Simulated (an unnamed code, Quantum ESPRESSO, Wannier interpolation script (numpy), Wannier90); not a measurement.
# MnO: anomalous Hall and Nernst conductivities from Wannier functions, part 3 of 3

Wanted: a Wannier model of MnO with spin–orbit coupling, checked against the run, and its Hall response.

Quantum ESPRESSO and Wannier90; PBE, plane waves, spinors with spin–orbit coupling; Wannier interpolation.

So far. Step 2 (The state with spin–orbit coupling): The run ends ferromagnetic, in the typed pattern.

### Step 9. Berry-phase sums

Level of this step: Wannier interpolation of PBE plane-wave DFT on spinors with spin-orbit coupling, PseudoDojo norm-conserving fully relativistic potentials; rigid bands, intrinsic parts; majority spin along the axis (Wannier interpolation script (numpy)).

The Berry curvature peaks sharply where spin–orbit coupling splits states near the Fermi energy, so the sum is repeated on finer meshes, and a temperature smooths the occupation step.

A script takes Wannier90's subspace and gauge as they are, with no iterations of its own, and reads the exact spin matrices. Pairs of states closer than 0.02 eV are damped in the spin and orbital sums (the key broadening serves the optics alone). Meshes are rounded to multiples of the Wannier mesh, and the results are averaged over the point group, which imposes its zeros and equalities. Vectors are given as (σ_yz, σ_zx, σ_xy). The axis is that of the majority spin, which the programs print as a positive magnetization (up less down electrons); the magnetic moment of electrons points against their spin, so papers that count along it give the other sign.

Contents of berry.in:

```
seed = w
model = wannier90
reduce_mesh = true
fermi_energy = 13.42110
temperature = 300
threads = 2
electrons = 13
moments = -0.000 0.000 4.105  -0.000 0.000 0.247
meshes = 30 30 30  65 65 65  100 100 100
outer_window = -7.01 33.98
frozen_window = -7.01 14.88
broadening = 0.05
plane = -0.5 -0.5 -0.0  1 0 0  0 1 0
plane_points = 61
node_window = 0.2
node_mesh = 14
```

Launch:

```sh
> python berry.py berry.in
```

The program printed:

```text
Wannier interpolation of Berry-phase quantities

 bands 32, functions 20, k-points 125 (5 5 5), neighbours 8
 states in the outer window: 28 to 31; frozen: 13 to 18
 subspace: Omega_I = 13.1343 A^2 [...]; least singular value of the projections 3.42e-01; [...]; share on the trial orbitals 0.9951
 total spread 15.9726 A^2
   n      centre (A)                     spread (A^2)
   1    0.0000    0.0000    0.0000     2.0434
   2    0.0000    0.0000    0.0000     2.1391
   3    0.0000    0.0000    0.0000     0.5216
   4    0.0000    0.0000    0.0000     0.5451
   5    0.0000    0.0000    0.0000     0.5828
   6    0.0000    0.0000    0.0000     0.7259
[...]
sums are averaged over 16 operations of the point group (8 with time reversal)
 Fermi level of the model for 13 electrons at 300 K: 13.4083 eV (-13 meV from the typed one)
 model ready after 7 s

 anomalous Hall conductivity at the Fermi level (S/cm)
   mesh            T = 0: yz          zx          xy    |  T: yz          zx          xy       seconds   points summed
   30   30   30          0.0         0.0       -14.3  |         0.0         0.0        18.2      11.7     27000
   65   65   65          0.0         0.0     -1481.5  |         0.0         0.0      -106.5      10.6     24500
  100  100  100          0.0         0.0       -33.5  |         0.0         0.0       -35.4      33.9     80125
 mesh 30 30 30: spin Hall z:xy x:yz y:zx      -7.6      -3.3      -3.3; orbital    -211.0    -213.2    -211.1; Nernst   0.000   0.000   0.054
 mesh 65 65 65: spin Hall z:xy x:yz y:zx      -6.5      -3.3      -3.3; orbital    -201.7    -201.0    -202.4; Nernst   0.000   0.000  -0.472
 mesh 100 100 100: spin Hall z:xy x:yz y:zx      -6.4      -3.3      -3.3; orbital    -205.5    -206.4    -205.6; Nernst   0.000   0.000  -0.246
 largest part removed by the averaging on the shifted mesh 30 30 30 (noise of model and mesh): ahc 13, shc 2, ohc 18

 at the Fermi level, T = 300 K: states below 13.000, density of states 0.960 /eV a cell
 anomalous Nernst conductivity yz zx xy (A/(m K)):     0.000     0.000    -0.246
 plasma energies xx yy zz (eV):    3.311    3.311    3.305
 spin moment of the model (muB):    0.000    0.000    4.831
 orbital moment about the atoms (muB):   0.0000   0.0000   0.0064
 spin Hall conductivity ((hbar/e) S/cm); rows current, columns field
   x         0.0        0.0        0.0
             0.0        0.0       -3.3
             0.0        3.3        0.0
   y         0.0        0.0        3.3
             0.0        0.0        0.0
            -3.3        0.0        0.0
   z         0.0       -6.4        0.0
             6.4        0.0        0.0
             0.0        0.0        0.0
 orbital (atom-centred) Hall conductivity ((hbar/e) S/cm); rows current, columns field
   x         0.0        0.0        0.0
             0.0        0.0     -206.4
             0.0      205.6        0.0
   y         0.0        0.0      206.4
             0.0        0.0        0.0
          -205.6        0.0        0.0
   z         0.0     -205.5        0.0
           205.5        0.0        0.0
             0.0        0.0        0.0
[...]
curvature map on 61 x 61 points: largest |Omega| x y z (A^2)     1157.8     1157.8      933.0

 touching points of neighbouring bands within 0.2 eV: 0 found (1 s; the search isn't exhaustive)
    k (fractional)              lower band  E-EF (eV)  Chern number

 done after 66 s
```

It took 66 s on 2 threads of Arm Neoverse V1, shared host; peak memory 0.24 GiB.

The model follows the run's bands within 1.46 eV of the Fermi energy to 35 meV r.m.s. and 210 meV at worst, inside the 50 and 400 meV that were set as limits.

On the meshes from coarse to fine the Hall conductivity along the spin axis at 300 K reads 18, -106 and -35 S/cm. The last step changes it by about 201 %, so the sum is not converged.

On the meshes from coarse to fine the spin Hall component z:xy at 300 K reads -8, -6 and -6 (hbar/e) S/cm. The value is small.

T = 300 K, mesh [100, 100, 100]; the frozen window ends at +1.5 eV, and values beyond are untested. The anomalous Hall conductivity, xy by shift of the Fermi energy, zero at the neutral filling:

| shift of the Fermi energy (eV) | anomalous Hall conductivity, xy (S/cm) |
| --- | --- |
| -1.50 | -96.6 |
| -1.40 | -137 |
| -1.30 | -64 |
| -1.20 | -72.2 |
| -1.10 | -88.3 |
| -1.00 | -66.7 |
| -0.90 | -66.1 |
| -0.80 | -67.9 |
| -0.65 | -75.1 |
| -0.55 | -75.1 |
| -0.45 | -60.9 |
| -0.35 | -54.4 |
| -0.25 | -67.9 |
| -0.15 | -69.5 |
| -0.05 | -52.7 |
| 0.00 | -35.4 |
| 0.05 | -19.9 |
| 0.15 | -4.5 |
| 0.25 | -4.2 |
| 0.35 | -5 |
| 0.45 | -6 |
| 0.55 | -7.2 |
| 0.65 | -9.1 |
| 0.80 | -34.3 |
| 0.90 | -98.5 |
| 1.00 | -11.7 |
| 1.10 | -76.4 |
| 1.20 | -101 |
| 1.30 | -87.8 |
| 1.40 | -1.5 |
| 1.50 | -18.3 |

T = 300 K, mesh [100, 100, 100]; the frozen window ends at +1.5 eV, and values beyond are untested. Table of spin Hall conductivity, z:xy by shift of the Fermi energy, zero at the neutral filling:

shift of the Fermi energy (eV), spin Hall conductivity, z:xy ((hbar/e) S/cm) and a bar from the least value:
```
    -1.50      -10.8 #######
    -1.40      -12.8 #####
    -1.35      -15.0 ###
    -1.25      -15.4 ##
    -1.20      -16.6 #
    -1.10      -17.8 
    -1.00      -17.9 
    -0.95      -17.7 
    -0.85      -16.3 #
    -0.75      -15.2 ###
    -0.70      -14.6 ###
    -0.60      -13.7 ####
    -0.55      -13.4 ####
    -0.45      -13.5 ####
    -0.35      -12.5 #####
    -0.30      -12.4 #####
    -0.20       -9.4 ########
    -0.10       -8.0 #########
    -0.05       -7.3 ##########
     0.00       -6.4 ###########
     0.05       -5.6 ###########
     0.10       -4.3 #############
     0.20       -1.7 ###############
     0.30       -1.9 ###############
     0.35       -2.1 ###############
     0.45       -2.4 ##############
     0.55       -2.9 ##############
     0.60       -3.2 ##############
     0.70       -3.7 #############
     0.75       -3.9 #############
     0.85      -14.6 ###
     0.95      -13.6 ####
     1.00        0.5 #################
     1.10        6.7 #######################
     1.20       10.2 ##########################
     1.25       14.3 ##############################
     1.35        8.3 ########################
     1.40        3.1 ####################
     1.50      -11.3 ######
```

The orbital current is built from atom-centred L of all projected shells; its size, and at times its sign, hang on that choice and on the model.

T = 300 K, mesh [100, 100, 100]; the frozen window ends at +1.5 eV, and values beyond are untested. Orbital Hall conductivity, z:xy against shift of the Fermi energy, zero at the neutral filling:

shift of the Fermi energy (eV), orbital Hall conductivity, z:xy ((hbar/e) S/cm) and a bar from the least value:
```
    -1.50       -393 
    -1.40       -339 #####
    -1.35       -316 #######
    -1.25       -288 ##########
    -1.20       -276 ###########
    -1.10       -251 ##############
    -1.00       -228 ################
    -0.95       -218 #################
    -0.85       -206 ##################
    -0.75       -199 ###################
    -0.70       -197 ###################
    -0.60       -192 ###################
    -0.55       -189 ####################
    -0.45       -186 ####################
    -0.35       -187 ####################
    -0.30       -189 ####################
    -0.20       -195 ###################
    -0.10       -196 ###################
    -0.05       -199 ###################
     0.00       -206 ##################
     0.05       -216 #################
     0.10       -233 ###############
     0.20       -250 ##############
     0.30       -245 ##############
     0.35       -242 ###############
     0.45       -237 ###############
     0.55       -232 ###############
     0.60       -231 ################
     0.70       -228 ################
     0.75       -227 ################
     0.85       -228 ################
     0.95       -244 ##############
     1.00       -253 ##############
     1.10       -252 ##############
     1.20       -236 ###############
     1.25       -225 ################
     1.35       -188 ####################
     1.40       -159 #######################
     1.50        -82 ##############################
```

Sign(Ω) log10(1 + |Ω|/Å²), Ω along z of the filled states over k along [1.0, 0.0, 0.0] and k along [0.0, 1.0, 0.0].

Ten even steps from '0' (-0.02) to '9' (0.84), each cell a mean:
```
000000000000320085000000000000
000000000000001460000000000000
000000000000003100000000000000
000000000000000000000000000000
000000000000000000000000000000
000000000000000000000000000000
000000000000000000000000000000
000000000000000000000000000000
000000000000000000000000000000
500000000000000000000000000159
002200000000000000000000000630
036000000000000000000000002200
951000000000000000000000000005
000000000000000000000000000000
000000000000000000000000000000
000000000000000000000000000000
000000000000000000000000000000
000000000000000000000000000000
000000000000000000000000000000
000000000000001300000000000000
000000000000064100000000000000
000000000000580023000000000000
```
Columns: k along [1.0, 0.0, 0.0] from -0.5 to 0.5; rows upwards: k along [0.0, 1.0, 0.0] from -0.5 to 0.5.

Lorentzian half width 0.05 eV; sound only where both levels lie in the frozen window. The interband conductivity by photon energy:

| photon energy (eV) | Re xx = Re yy (S/cm) | Re zz (S/cm) | Re xy (S/cm) | Im xy (S/cm) |
| --- | --- | --- | --- | --- |
| 0.0000 | 225 | 222 | 9 | 0 |
| 0.2500 | 234 | 234 | 0 | 4 |
| 0.5000 | 80 | 80 | 0 | 1 |
| 0.7500 | 43 | 43 | 0 | 1 |
| 1.0000 | 31 | 31 | 0 | 0 |
| 1.2500 | 27 | 27 | 0 | 0 |
| 1.5000 | 27 | 27 | 1 | 0 |
| 1.7500 | 30 | 30 | 0 | 0 |
| 2.0000 | 39 | 39 | 0 | 0 |
| 2.2500 | 88 | 87 | -1 | -1 |
| 2.5000 | 308 | 308 | 4 | -6 |
| 2.7500 | 395 | 395 | 8 | -3 |
| 3.0000 | 406 | 406 | 11 | 2 |
| 3.2500 | 459 | 458 | 8 | 5 |
| 3.5000 | 499 | 500 | 9 | 5 |
| 3.7500 | 540 | 539 | 12 | 6 |
| 4.0000 | 687 | 685 | 23 | 17 |
| 4.2500 | 1552 | 1548 | 11 | 35 |
| 4.5000 | 2116 | 2114 | -2 | 43 |
| 4.7500 | 2366 | 2367 | -20 | 41 |
| 5.0000 | 2608 | 2611 | -39 | 31 |
| 5.2500 | 2772 | 2773 | -41 | 17 |
| 5.5000 | 2865 | 2866 | -41 | 8 |
| 5.7500 | 2963 | 2964 | -42 | 2 |
| 6.0000 | 3121 | 3120 | -44 | -4 |

### Step 10. Spin Hall conductivity by postw90

postw90 gives one component by its own formula, as a check of size and sign.

Contents of w.win:

```
(the same file with)
berry = true
berry_task = shc
shc_method = qiao
berry_kmesh = 25 25 25
shc_alpha = 1
shc_beta = 2
shc_gamma = 3
kubo_adpt_smr = false
kubo_smr_fixed_en_width = 0.02
fermi_energy_min = 12.4211
fermi_energy_max = 14.4211
fermi_energy_step = 0.1
```

Launch:

```sh
> OMP_NUM_THREADS=1 mpirun -n 2 postw90.x w > shc.out
```

The program printed:

```text
[excerpt: banners, tables of k-points and intermediate centres left out]
                                    SYSTEM
                                    ------
                              Lattice Vectors (Ang)
                    a_1     0.000000   2.223000   2.223000
                    a_2     2.223000   0.000000   2.223000
                    a_3     2.223000   2.223000   0.000000
                   Unit Cell Volume:      21.97093  (Ang^3)
                        Reciprocal-Space Vectors (Ang^-1)
                    b_1    -1.413222   1.413222   1.413222
                    b_2     1.413222  -1.413222   1.413222
                    b_3     1.413222   1.413222  -1.413222
 *----------------------------------------------------------------------------*
 |   Site       Fractional Coordinate          Cartesian Coordinate (Ang)     |
 +----------------------------------------------------------------------------+
 | mn   1   0.00000   0.00000   0.00000   |    0.00000   0.00000   0.00000    |
 | o    1   0.50000   0.50000   0.50000   |    2.22300   2.22300   2.22300    |
 *----------------------------------------------------------------------------*
 *-------------------------------- POSTW90 -----------------------------------*
 |  Number of Wannier Functions               :                20             |
 |  Number of electrons per state             :                 1             |
 |  Scissor shift applied to conduction bands :             0.000             |
 |  Number of valence bands                   :       not defined             |
 |  Fermi energy     :      21 steps from   12.421 to   14.421 eV             |
 |  Output verbosity (1=low, 5=high)          :                 1             |
 |  Timing Level (1=low, 5=high)              :                 1             |
[... cut ...]
 +----------------------------------------------------------------------------+
 | Completeness relation is fully satisfied [Eq. (B1), PRB 56, 12847 (1997)]  |
 +----------------------------------------------------------------------------+
 |                  b_k Vectors (Ang^-1) and Weights (Ang^2)                  |
 |                  ----------------------------------------                  |
 |            No.         b_k(x)      b_k(y)      b_k(z)        w_b           |
 |            ---        --------------------------------     --------        |
 +----------------------------------------------------------------------------+
 |                           b_k Directions (Ang^-1)                          |
 |                           -----------------------                          |
 |            No.           x           y           z                         |
 |            ---        --------------------------------                     |
 +----------------------------------------------------------------------------+
 Reading restart information from file w.chk :
 written on   at 21:00:36 ... done
 Reading overlaps from w.mmn in get_AA_R
 Reading spin matrices from w.spn in get_SS_R : Created
 Reading spin matrices from w.spn in get_SHC_R : Created
 Reading overlaps from w.mmn in get_SHC_R
 Properties calculated in module  b e r r y
   * Spin Hall Conductivity
     Qiao's SHC (Phys.Rev.B 98.214402)
     Fermi energy scan
 Calculation started
   k-points       wall      diff
 Interpolation grid: 25 25 25
 Using fixed smearing
       fixed smearing width    0.020 eV
 Output data files related to Spin Hall conductivity:
   * w-shc-fermiscan.dat
 All done: postw90 exiting
```

T = 0 K, mesh [25, 25, 25]; the frozen window ends at +1.5 eV, and values beyond are untested. Spin Hall conductivity, z:xy against shift of the Fermi energy, zero at the Fermi energy typed for the model:

| shift of the Fermi energy (eV) | spin Hall conductivity, z:xy ((hbar/e) S/cm) |
| --- | --- |
| -1.000 | -9.4 |
| -0.900 | -7.5 |
| -0.800 | -5.1 |
| -0.700 | -6.3 |
| -0.600 | -5.3 |
| -0.500 | -1123 |
| -0.400 | -3.5 |
| -0.300 | -3.8 |
| -0.200 | -2.2 |
| -0.100 | -1.6 |
| 0.000 | -1.5 |
| 0.100 | -3.2 |
| 0.200 | 0.8 |
| 0.300 | 0.6 |
| 0.400 | 0.3 |
| 0.500 | 0.1 |
| 0.600 | -0.2 |
| 0.700 | -0.6 |
| 0.800 | -2 |
| 0.900 | 1.4 |
| 1.000 | 38.4 |

The scan is centred on the Fermi energy typed for the model. At zero temperature and on this coarse mesh it is a rough check: at zero shift it gives -1.5, and the dense sum at 300 K gave -6.4 for this component.

### Step 11. Summary of results

```
state                                                     : ferromagnetic
anomalous Hall conductivity at 300 K (yz, zx, xy)         : 0, 0, -35 S/cm
anomalous Nernst conductivity at 300 K                    : 0, 0, -0.25 A/(m K), in doubt
spin Hall conductivity z:xy (spin:current,field) at 300 K : -6 (hbar/e) S/cm
Wannier functions                                         : 20, miss along the path 35 meV r.m.s. near the Fermi energy
```

What this shows: At 300 K the intrinsic Hall conductivity along the spin axis is -35 S/cm (in doubt, see below). The spin Hall conductivity z:xy is -6 (hbar/e) S/cm, a small value. In doubt: the Hall value (not converged in the mesh) and the Nernst value (not converged in the mesh). A shift of the Fermi energy by ±0.1 eV moves the largest component between -64.2 and -9.4 S/cm, so doping, disorder or another functional can change it much. The curvature is concentrated in small spots (up to 933 Å² on the map), which is why the sums need dense meshes. In the results only the spin Hall component with the spin along the moments is given; where spin–orbit splittings are small, it also hangs on the damping of close pairs (0.02 eV here). Only the intrinsic part is computed; wherever there are carriers, scattering adds side-jump and skew parts of either sign. The typed magnetic state was kept; it was not shown to be the lowest, and a real sample may order otherwise. Without a Hubbard U, semilocal functionals describe the d shells of such compounds poorly.

[Logs and program files are shortened in this print: banners, set-up blocks, solver, clock and traceback lines can be left out without a mark of their own.]

[Logs are printed without paths, hosts, clocks, repeated set-up lines and the standing remarks that a program may print on its own settings, such as how far it seeks lower states.]

[Hosts, paths, dates, database ids (printed as entryN), source tags and the programs' standing remarks are cut or masked in the printed files.]

[Where a cell is said to come from a database of computed structures, the database is the Materials Project.]

[Lattice constants of own cells that a recipe calls measured were typed without a cited source.]

[This study's Quantum ESPRESSO runs used version 7.5.]
